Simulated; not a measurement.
## Simulated XPS, UPS and emission spectra of Rb2ThSi3O9

What would valence photoemission of Rb2ThSi3O9 look like, and what sets its shape? Spin–orbit coupling is left out of the bands unless a step names it.

Method: DFT, PBE, plane-wave PAW, default files, scalar-relativistic, in the first sound run; inputs show where later runs differ.

Most raw output is cut from this account.

### Step 1. The structure

The structure is hexagonal, space group P6_3/m (No. 176). Conventional cell: a = 7.306 Å, b = 7.306 Å, c = 10.604 Å, α = 90.00°, β = 90.00°, γ = 120.00°. Nearest to Th lie 6 O at 2.30 Å. Nearest to Rb lie 12 O at 2.98 to 3.61 Å. Nearest to Si lie 4 O at 1.60 to 1.65 Å. Nearest to O lie 3 Si at 1.64 to 3.26 Å and 4 Rb at 3.45 to 3.61 Å. Nearest to O lie 1 Si at 1.60 Å and 1 Th at 2.30 Å and 2 Rb at 2.98 to 3.23 Å. Farther neighbours and most contacts between anions are not listed.

### Step 2. The base run

The base run gives the projected DOS, from which the spectra are built. The DOS is taken on a denser mesh than the density.

Contents of input.yaml:

```yaml
crystal:
  lattice:
    - [7.3064, 0.0, 0.0]
    - [-3.6532, 6.3275280102, 0.0]
    - [0.0, 0.0, 10.604]
  atoms:
    - { symbol: Th, position: [0.0, 0.0, 0.5] }
    - { symbol: Th, position: [0.0, 0.0, 0.0] }
    - { symbol: Rb, position: [0.6666666667, 0.3333333333, 0.44068] }
    - { symbol: Rb, position: [0.3333333333, 0.6666666667, 0.94068] }
    - { symbol: Rb, position: [0.3333333333, 0.6666666667, 0.55932] }
    - { symbol: Rb, position: [0.6666666667, 0.3333333333, 0.05932] }
    - { symbol: Si, position: [0.7325, 0.134, 0.75] }
    - { symbol: Si, position: [0.134, 0.4015, 0.25] }
[... 18 atom lines left out ...]
    - { symbol: O, position: [0.7574, 0.032, 0.6224] }
    - { symbol: O, position: [0.032, 0.2746, 0.1224] }
    - { symbol: O, position: [0.2746, 0.2426, 0.6224] }
    - { symbol: O, position: [0.2426, 0.968, 0.1224] }
kpoints:
  mp_grid: { grid: [3, 3, 2] }
  band_path:
    path:
      - [[0.0, 0.0, 0.0], [0.5, 0.0, 0.0], [0.333333, 0.333333, 0.0], [0.0, 0.0, 0.0], [0.0, 0.0, 0.5], [0.5, 0.0, 0.5], [0.333333, 0.333333, 0.5], [0.0, 0.0, 0.5]]
      - [[0.5, 0.0, 0.5], [0.5, 0.0, 0.0]]
      - [[0.333333, 0.333333, 0.5], [0.333333, 0.333333, 0.0]]
    npoints: 6
scf:
  occupations: { method: fermi_dirac, width: 0.02 }
  n_extra_bands: 40
hamiltonian:
  xc: pbe
  pseudopotentials: { kind: paw }
output:
  forces: true
  stress: true
  dos:
    projected:
      site_lists:
        Th1: [0, 1]
        Rb3: [2, 3, 4, 5]
        Si7: [6, 7, 8, 9, 10, 11]
        O13: [12, 13, 14, 15, 16, 17]
        O19: [18, 19, 20, 21, 22, 23, 24, 25, 26, 27, 28, 29]
    de: 0.05
    e_range: [-30, 12]
    nscf_kmesh: { grid: [6, 6, 4] }
  fatbands: true
```

Started as:

```
$ dft run input.yaml --threads 4 --pin off --max-ram 8192MiB --backend cpu --events-out ev --progress --plain --runs-dir out
```

Wall time 1.7 min (4 threads of Arm Neoverse V2, shared host); peak memory 2.7 GiB; 6.6 min of CPU time.

This step gave:

- free energy: -53607.1778 eV
- Fermi energy: 6.860 eV
- symmetry operations: 12
- pressure: 4.693 GPa
- gap on the k-mesh: 4.667 eV
- zero of energy: valence-band maximum
- share of occupied states in no projected shell: 0.008 of the occupied states in the window
- gap on the path: 4.652 eV
- least direct gap on the path: 4.731 eV
- valence top on path: 0.0153 eV

The electronic bands at the labelled points (eV, zero at the valence-band maximum; v1 is the highest filled band, c1 the lowest empty one):

```tsv
point	v4	v3	v2	v1	c1	c2	c3	c4
Γ	-0.32	-0.07	-0.07	-0.06	4.67	5.74	5.86	6.06
halfway	-0.36	-0.12	-0.09	-0.02	5.11	5.71	5.85	6.05
M	-0.27	-0.17	-0.12	0.01	5.69	5.84	5.90	6.08
halfway	-0.33	-0.14	-0.12	0.01	5.69	5.84	5.96	6.08
K	-0.42	-0.11	-0.11	0.00	5.68	5.84	6.08	6.08
halfway	-0.34	-0.13	-0.10	-0.01	5.24	5.71	5.84	6.05
Γ	-0.32	-0.07	-0.07	-0.06	4.67	5.74	5.86	6.06
halfway	-0.28	-0.15	-0.15	-0.10	4.85	5.75	5.84	6.04
A	-0.35	-0.35	-0.19	-0.19	5.36	5.36	5.79	5.79
halfway	-0.28	-0.28	-0.19	-0.19	5.70	5.70	5.78	5.78
L	-0.26	-0.26	-0.19	-0.19	5.76	5.76	6.13	6.13
halfway	-0.26	-0.26	-0.19	-0.19	5.76	5.76	6.13	6.13
H	-0.26	-0.26	-0.20	-0.20	5.76	5.76	6.14	6.14
halfway	-0.27	-0.27	-0.19	-0.19	5.76	5.76	5.82	5.82
A	-0.35	-0.35	-0.19	-0.19	5.36	5.36	5.79	5.79
jump to L	-0.26	-0.26	-0.19	-0.19	5.76	5.76	6.13	6.13
halfway	-0.27	-0.19	-0.16	-0.05	5.71	5.81	6.01	6.10
M	-0.27	-0.17	-0.12	0.01	5.69	5.84	5.90	6.08
jump to H	-0.26	-0.26	-0.20	-0.20	5.76	5.76	6.14	6.14
halfway	-0.36	-0.16	-0.16	-0.06	5.71	5.81	6.09	6.11
K	-0.42	-0.11	-0.11	0.00	5.68	5.84	6.08	6.08
```

Of the projections kept (Th s, Th d, Th f, Rb s, Rb p, Si s, Si p, O s, O p, not projected), the largest for each band there; the rest of the weight can lie on other orbitals:

```tsv
point	v4	v3	v2	v1	c1	c2	c3	c4
Γ	O p 0.96	O p 0.94	O p 0.94	O p 0.95	Rb s 0.62	Th f 0.96	Th f 0.99	Th f 0.83
M	O p 0.92	O p 0.98	O p 0.98	O p 0.95	Th f 0.94	Th f 0.98	Rb s 0.42	Th f 0.91
K	O p 0.93	O p 0.97	O p 0.97	O p 0.96	Th f 0.93	Th f 0.98	Th f 0.58	Th f 0.58
Γ	O p 0.96	O p 0.94	O p 0.94	O p 0.95	Rb s 0.62	Th f 0.96	Th f 0.99	Th f 0.83
A	O p 0.92	O p 0.92	O p 0.95	O p 0.95	Rb s 0.60	Rb s 0.60	Th f 0.97	Th f 0.97
L	O p 0.95	O p 0.95	O p 0.95	O p 0.95	Th f 0.95	Th f 0.95	Th f 0.88	Th f 0.88
```

The DOS has structure finer than the step of the table below, so its rows give means over 1 eV, whole bins alone (the curve runs from -26.1 to 8.54 eV). Peaks (eV: height): total -24.6: 80, -17.4: 71.4, -8.7: 130, 6.1: 75.0; O 2p -2.3: 36.3, -1.6: 36.6, -0.9: 41.5, -0.2: 37.4; Rb 4p -8.9: 38.9, -8.7: 126; Si 3p -18.2: 5.69, -17.4: 8.47, -16.6: 5.10, -5.6: 8.41; Th 6d -16.6: 2.61, 6.8: 11.1, 7.1: 15.3, 7.5: 5.80.

* holds the states left over by the projection beside any projected weight of its own. Table of DOS by E, zero at the valence-band maximum; means over each step; 7 of 14 lines; values in states/eV/cell:

```tsv
E (eV)	total	O 2p	Rb 4p	Si 3p	Th 6d	O 2s	Rb 5p*
-25	6.20	0.00880	0	0.0451	0.0153	9.7e-4	0
-24	1.80	0.00255	0	0.0131	0.00442	2.8e-4	0
-23	0	0	0	0	0	0	0
-22	0	0	0	0	0	0	0
-21	0	0	0	0	0	0	0
-20	0	0	0	0	0	0	0
-19	4.00	0.105	8.2e-4	0.245	0.0292	2.55	0
-18	9.13	0.167	0.00254	0.934	0.0602	6.44	0
-17	21.3	0.230	0.0104	2.53	0.599	15.2	0
-16	1.61	0.0176	0.00101	0.212	0.0593	1.23	0
-15	0	0	0	0	0	0	0
-14	2.72	0.320	7.9e-4	0.0479	5.7e-4	0.328	0
-13	9.28	0.954	0.00399	0.262	0.00143	1.41	0
-12	0	0	0	0	0	0	0
-11	0	0	0	0	0	0	0
-10	0	0	0	0	0	0	0
-9	22.4	0.285	21.9	0.119	0.0414	0.0476	0.00453
-8	1.58	0.0188	1.55	0.00290	0.00307	0.00167	2.0e-4
-7	8.00	5.26	0.0300	0.490	0.0832	0.576	0.0862
-6	3.14	2.37	0	0.688	0.0114	8.0e-4	0.0537
-5	2.23	1.60	0	0.252	0.115	0.0943	0.0309
-4	16.2	12.0	0	1.78	0.773	0.786	0.237
-3	10.8	8.32	0	0.993	0.179	0.517	0.171
-2	29.7	25.9	0	0.699	1.08	0.272	0.706
-1	26.5	23.9	0	0.475	0.447	0.205	0.527
0	11.5	10.8	0	0.0368	0.121	0.0201	0.120
1	0	0	0	0	0	0	0
2	0	0	0	0	0	0	0
3	0	0	0	0	0	0	0
4	0	0	0	0	0	0	0
5	0.713	0.0252	0	0.00963	0.00499	0.120	0.0319
6	22.2	0.658	0	0.533	0.452	0.437	1.08
7	24.8	2.07	0	1.12	7.84	0.706	2.68
8	14.8	0.848	0	1.72	1.60	0.720	7.11
```

This run's widths, added to any smearing of the DOS itself: Gaussian 0.15 eV, Lorentzian 0.2 eV. Table of intensity by binding energy, zero at the valence-band maximum; values in % of the maximum within 13 eV:

```tsv
binding energy (eV)	21.2 eV	100 eV	900 eV	1486.7 eV	5950 eV
0	34.4	34.5	3.06	1.82	0.690
2	77.1	75.9	7.69	4.99	2.85
4	39.8	39.7	4.90	3.40	2.57
6	3.26	3.52	0.615	0.473	0.383
8	-	2.32	4.02	3.97	3.96
10	-	0.598	1.04	1.03	1.10
12	-	0.556	0.475	0.498	0.970
14	-	2.05	1.68	1.88	4.69
16	-	3.12	2.01	1.60	1.45
18	-	22.3	14.4	11.2	9.13
20	-	0.944	0.629	0.508	0.477
22	-	0.228	0.207	0.197	0.307
24	-	1.03	2.16	2.42	4.99
26	-	0.179	0.302	0.330	0.659
```

Maxima picked by a test of local sharpness, so broad peaks and shoulders can be missing; peaks within 0.45 eV of a curve's cut are left out. Valence peaks, by row, the first 40 of 59 rows:

```tsv
photon energy (eV)	binding energy (eV)	height (% of the maximum within 13 eV)	main shell	its share (%)
21.2	7.13	35.25	O 2p	96.23
21.2	5.58	26.17	O 2p	97.55
21.2	4.28	48.71	O 2p	93.53
21.2	3.88	39.68	O 2p	89.99
21.2	3.48	32.96	O 2p	93.65
21.2	3.03	46.65	O 2p	95.63
21.2	2.23	78.33	O 2p	93.07
21.2	1.58	100	O 2p	95.68
21.2	0.8301	80.5	O 2p	97.3
21.2	0.2801	67.26	O 2p	97.46
100	18.18	46.62	O 2s	87.81
100	17.38	66.5	O 2s	86.9
100	16.63	45.54	O 2s	92.13
100	13.38	30.71	Th 6p	43.24
100	8.63	27.65	Rb 4p	88.56
100	7.13	40.63	O 2p	82.96
100	5.58	27.38	O 2p	92.64
100	4.28	51.31	O 2p	88.21
100	3.48	35.04	O 2p	87.5
100	3.03	50.13	O 2p	88.41
100	2.23	75.48	O 2p	95.94
100	1.58	100	O 2p	95.05
100	0.8301	82.19	O 2p	94.67
100	0.2801	67.81	O 2p	96.04
900	24.53	44.3	Rb 4s	99.61
900	19.23	14.99	O 2s	83.08
900	18.18	30	O 2s	87.26
900	17.38	44.79	O 2s	82.5
900	16.63	28.91	O 2s	92.8
900	13.38	26.1	Th 6p	72.81
900	8.63	100	Rb 4p	99.37
900	7.13	8.049	Si 3s	29.36
900	4.28	6.808	O 2p	42.21
900	3.48	5.067	O 2p	38.42
900	3.03	6.931	O 2p	40.6
900	1.53	10.42	O 2p	57.45
900	0.8301	8.81	O 2p	56.08
900	0.3301	6.688	O 2p	60.76
1487	24.53	49.88	Rb 4s	99.68
1487	19.23	11.65	O 2s	80.16
```

The intensity has structure finer than the step of the table below, so its rows give means over 1 eV, whole bins alone (the curve runs from -26.1 to 1.44 eV). Peaks (eV: height): Si K-beta -18.2: 56.8, -17.4: 99.7, -5.6: 55.9, -4.2: 76.8; Si K-beta, E along x -18.2: 77.7, -17.4: 91.8, -5.6: 80.8, -4.3: 64.3; Si K-beta, E along y -18.2: 77.7, -17.4: 91.8, -5.6: 80.8, -4.3: 64.3; Si K-beta, E along z -16.6: 153, -13.4: 39.6, -4.1: 106; Si L2,3 -19.3: 90.5, -18.2: 91.6, -7.2: 97.6, -4.5: 20.7.

Shapes are the site's partial DOS without matrix elements, which overweights lines from ligand s bands. Table of intensity by emission energy less the core level's binding energy, zero at the valence-band maximum; means over each step; 7 of 9 lines; values in % of the unpolarised maximum:

```tsv
emission energy less the core level's binding energy (eV)	Si K-beta	Si K-beta, E along x	Si K-beta, E along y	Si K-beta, E along z	Si L2,3	O K	O K, E along x
-25	1.63	1.21	1.21	2.46	0.0335	0.0369	0.0417
-24	1.53	1.18	1.18	2.24	0.0237	0.0336	0.0372
-23	0.677	0.663	0.663	0.705	0.00691	0.0213	0.0213
-22	0.894	0.937	0.937	0.809	0.0117	0.0244	0.0244
-21	1.52	1.70	1.70	1.17	0.0263	0.0301	0.0302
-20	4.63	5.92	5.92	2.04	0.333	0.0652	0.0674
-19	17.5	23.8	23.8	4.85	22.1	0.373	0.397
-18	51.9	63.3	63.3	29.3	24.6	0.580	0.630
-17	81.4	62.7	62.7	119	6.07	0.686	0.557
-16	23.6	11.3	11.3	48.3	0.254	0.174	0.120
-15	4.15	2.81	2.81	6.84	0.0194	0.106	0.0960
-14	6.14	3.54	3.54	11.3	1.95	1.37	1.06
-13	9.53	3.56	3.56	21.5	2.73	2.77	2.33
-12	1.67	1.12	1.12	2.76	0.0124	0.162	0.155
-11	1.18	1.06	1.06	1.44	0.00979	0.150	0.155
-10	1.47	1.49	1.49	1.44	0.0131	0.207	0.223
-9	5.32	5.35	5.35	5.25	0.224	1.07	1.17
-8	6.25	8.00	8.00	2.75	0.334	1.56	1.98
-7	19.8	28.4	28.4	2.54	32.6	15.7	21.5
-6	26.7	38.0	38.0	4.14	0.107	7.58	10.8
-5	31.1	35.5	35.5	22.2	2.80	9.47	9.53
-4	67.3	55.5	55.5	91.0	6.65	36.8	26.9
-3	46.9	36.0	36.0	68.5	2.51	31.4	17.8
-2	31.5	38.1	38.1	18.5	0.754	78.2	78.2
-1	21.9	25.9	25.9	14.0	0.476	76.7	91.9
0	5.42	5.54	5.54	5.18	0.0372	35.4	35.0
```

Sums over each group's atoms; left-over states aren't shared out by site. Site centres, by row:

```tsv
group	element	shell	occupied states	centre of occupied part (eV)	centre up to the window's top (eV)
Th1	Th	7s	0.8057	-8.912	0.4983
Th1	Th	6p	10.82	-14.28	-14.28
Th1	Th	7p	1.056	-2.286	-1.847
Th1	Th	6d	3.628	-5.85	3.699
Th1	Th	5f	1.475	-2.714	5.836
Rb3	Rb	4s	7.82	-24.53	-24.53
Rb3	Rb	5s	0.7378	-9.931	4.672
Rb3	Rb	4p	23.45	-8.682	-8.682
Si7	Si	3s	4.271	-12.8	-7.724
Si7	Si	3p	9.822	-9.743	-4.822
O13	O	2s	9.773	-16.91	-15.18
O13	O	2p	31.17	-3.378	-3.178
O19	O	2s	19.93	-15.74	-14.26
O19	O	2p	61.11	-2.207	-1.746
```

Recipe: projected DOS times atomic cross section and asymmetry factor (linear light, 54.7° from the polarisation), occupied states only, Fermi edge at 300 K, a Lorentzian width of 0.2 eV growing by 0 eV per eV of binding energy, and a resolution of 0.15 eV. Curves are cut 10 eV under the photon energy, above any shell that the free atom's threshold puts out of reach, or at the lower edge of the window: 7.6 eV at 21.2 eV, 26.1 eV at 100 eV, 26.1 eV at 900 eV, 26.1 eV at 1486.7 eV and 26.1 eV at 5950 eV. A star in tables and legends marks shells that hold the states left over by the projection (0.8 % of the filled ones), a stand-in for orbitals that the files don't project on. Matrix elements of the solid and inelastic losses aren't modelled, nor non-dipole terms, which matter above 3 keV.

Share of each shell in the spectrum's area (%), by photon energy:

```tsv
shell	21.2 eV	100 eV	900 eV	1486.7 eV	5950 eV
O 2s	0.0	20.2	32.4	27.2	14.2
O 2p	95.2	68.1	10.8	5.7	0.8
Rb 4s	0.0	1.8	10.2	13.0	22.0
Rb 4p	0.0	2.8	28.8	32.4	26.4
Si 3s	0.1	0.8	2.2	2.2	1.8
Si 3p	0.3	1.8	1.3	0.8	0.2
Th 6p	0.0	2.2	8.0	11.9	29.6
Th 6d	3.6	0.3	1.5	2.2	3.0
Th 5f	0.7	1.9	4.5	4.3	1.4
```

At this level the gap is 4.65 eV on the path.

### Step 3. With a Hubbard U

This step: DFT, PBE+U, plane-wave PAW, default files, scalar-relativistic.

Semilocal functionals spread d and f electrons too much; a Hubbard U localises them.

Edit input.yaml of step 2 so:

```diff
@@ -50,2 +50,3 @@
   pseudopotentials: { kind: paw }
+  hubbard: [{ species: Th, l: f, u_eff: 6 }]
 output:
```

Run time: 1.8 min. Hardware: 4 threads; peak memory 4.1 GiB.

This step gave:

| Property | Result |
| --- | --- |
| free energy | -53603.8081 eV |
| Fermi energy | 6.896 eV |
| pressure | 5.930 GPa |
| gap on the k-mesh | 4.647 eV |
| share of occupied states in no projected shell | 0.0081 of the occupied states in the window |
| gap on the path | 4.627 eV |
| least direct gap on the path | 4.676 eV |
| valence top on path | 0.021 eV |

Electronic bands along the path, in eV, zero at the valence-band maximum; v1 is the highest filled band, c1 the lowest empty one:

```tsv
point	v4	v3	v2	v1	c1	c2
Γ	-0.31	-0.07	-0.03	-0.03	4.65	6.50
halfway	-0.32	-0.08	-0.06	-0.02	5.10	6.31
M	-0.19	-0.16	-0.10	0.02	5.99	6.06
halfway	-0.26	-0.11	-0.10	0.01	6.04	6.11
K	-0.33	-0.09	-0.09	0.00	6.14	6.14
halfway	-0.28	-0.10	-0.06	-0.02	5.23	6.29
Γ	-0.31	-0.07	-0.03	-0.03	4.65	6.50
halfway	-0.28	-0.11	-0.11	-0.11	4.83	6.06
A	-0.32	-0.32	-0.20	-0.20	5.34	5.34
halfway	-0.23	-0.23	-0.19	-0.19	5.70	5.70
L	-0.21	-0.21	-0.16	-0.16	6.31	6.31
halfway	-0.21	-0.21	-0.17	-0.17	6.34	6.34
H	-0.21	-0.21	-0.18	-0.18	6.36	6.36
halfway	-0.23	-0.23	-0.19	-0.19	5.81	5.81
A	-0.32	-0.32	-0.20	-0.20	5.34	5.34
jump to L	-0.21	-0.21	-0.16	-0.16	6.31	6.31
halfway	-0.19	-0.16	-0.14	-0.05	6.10	6.17
M	-0.19	-0.16	-0.10	0.02	5.99	6.06
jump to H	-0.21	-0.21	-0.18	-0.18	6.36	6.36
halfway	-0.30	-0.13	-0.13	-0.05	6.24	6.24
K	-0.33	-0.09	-0.09	0.00	6.14	6.14
```

Of the projections kept (Th d, Rb s, Rb p, Si s, Si p, O s, O p, not projected), the largest for each band there; the rest of the weight can lie on other orbitals:

```tsv
point	v4	v3	v2	v1	c1	c2
Γ	O p 0.96	O p 0.96	O p 0.96	O p 0.96	Rb s 0.63	Th d 0.79
M	O p 0.94	O p 0.97	O p 0.98	O p 0.96	Rb s 0.59	Rb s 0.32
K	O p 0.95	O p 0.97	O p 0.97	O p 0.96	Rb s 0.37	Rb s 0.37
Γ	O p 0.96	O p 0.96	O p 0.96	O p 0.96	Rb s 0.63	Th d 0.79
A	O p 0.92	O p 0.92	O p 0.95	O p 0.95	Rb s 0.61	Rb s 0.61
L	O p 0.96	O p 0.96	O p 0.96	O p 0.96	Rb s 0.38	Rb s 0.38
```

The two runs compared:

```tsv
quantity	this run	base run	difference
gap on the path (eV)	4.6265	4.6517	-0.0252
least direct gap on the path (eV)	4.6761	4.7312	-0.0551
gap on the k-mesh (eV)	4.6475	4.6670	-0.0195
```

The two runs differ clearly in the least direct gap on the path: 4.68 eV against 4.73 eV.

(Continued in part 2 of 2.)

[Logs are printed without paths, hosts, clocks, repeated set-up lines and the standing remarks that a program may print on its own settings, such as how far it seeks lower states.]

[Hosts, paths, dates, database ids (printed as entryN), source tags and the programs' standing remarks are cut or masked in the printed files.]

[Maps of the electrostatic potential energy from the program leave out the sawtooth potential of an applied field or a dipole correction, so their vacuum need not be flat; work functions include it.]

[Peak lists hold at most the 14 tallest peaks of each spectrum; further lines can be left out.]
